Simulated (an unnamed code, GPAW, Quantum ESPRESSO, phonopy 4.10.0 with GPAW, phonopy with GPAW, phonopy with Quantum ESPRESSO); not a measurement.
## Li2O: heat capacity C_V against temperature, fitted and tested on a withheld row

System: Li2O, 2 Li and 1 O in the cell, space group Fm-3m. Cell as run: a = 3.271, b = 3.271, c = 3.271 Å, angles 60.0, 60.0, 60.0°, 3 atoms.

Method: DFT PBE, scalar-relativistic, numerical atomic orbitals (sz(dzp)), GPAW PAW setups (phonopy 4.10.0 with GPAW 26.7.0). Settings shared by all rows: grid guard on, sz(dzp) basis, grid spacing 0.14 Å, smearing width 0.01 eV, 4×4×4 k-mesh, 2×2×2 supercell, displacement 0.01 Å, n displaced cells 2. These are harmonic frequencies at zero temperature: anharmonic shifts and linewidths and thermal expansion are left out. The q mesh stands for a supercell only 6.5 Å across, so branches between the solved wavevectors are rough.

Harmonic thermodynamic functions per atom, summed by phonopy over a mesh off the zone centre; melting is ignored.

The table, with one value held back:

```
temperature (K)  heat capacity C_V (J/mol-atom/K)
              0                              0.00
             50                              0.87
            100                              4.06
            200                             11.57
            300                             16.63
            400                             19.52
            500                             21.20
            600                             22.23
            700                             22.89
            800                             23.34
            900                             23.66
           1000                                 ?
```

**Question.** Fit the rows given and predict the heat capacity C_V at temperature = 1000 K.

**Law.** At high temperature the harmonic heat capacity approaches 3R as C_V = 3R (1 − Θ²/20T²), a straight line in 1/T², with Θ the second-moment Debye temperature. Only rows above 0.85 × 3R are used. In symbols, C_V = c0 + c1 (10⁴/T²), with heat capacity C_V in J/mol-atom/K.

**Fit.** Least squares on 4 rows: the means are 0.0190393 for 10⁴/T² and 23.03 for the value; the sums about the means are Sxx = 1.3470e-4 and Sxy = -0.0124578. So c1 = Sxy/Sxx = -92.4882 and c0 = 23.03 − c1 × 0.0190393 = 24.7909.

```
temperature (K)    10⁴/T²  computed     fit  computed − fit
            600  0.027778     22.23  22.222           0.008
            700  0.020408     22.89  22.903          -0.013
            800  0.015625     23.34  23.346          -0.006
            900  0.012346     23.66  23.649           0.011
```

The intercept, 24.79, stands against 3R = 24.94 J/(mol K). From the slope, Θ = √(−20 × 10⁴ c1 / c0) = 864 K. The 1/T⁴ term that the line leaves out flattens the slope, so this Θ is somewhat low.

**Prediction.** At temperature = 1000 K, 10⁴/T² = 0.01, so the law predicts 23.866 J/mol-atom/K. The computed value is 23.90 J/mol-atom/K, 0.034 above the prediction (0.1 % of it). The row lies beyond the fitted rows, so this is an extrapolation. The miss is 3.4 times the rms residual of the fit, 0.010.

Measured cost: 3.6 min on 4 MPI ranks of Arm Neoverse V1, shared host (GPAW, forces on displaced supercells, PBE, Li2O, 3 atoms in the unit cell, k-mesh 4×4×4, basis sz(dzp), supercell 2×2×2).

[Host names and launcher messages were left out of these logs when they were recorded.]

[Logs are printed without paths, hosts, clocks, repeated set-up lines and the standing remarks that a program may print on its own settings, such as how far it seeks lower states.]

[Hosts, paths, dates, database ids (printed as entryN), source tags and the programs' standing remarks are cut or masked in the printed files.]

[This study's Quantum ESPRESSO runs used version 7.5.]
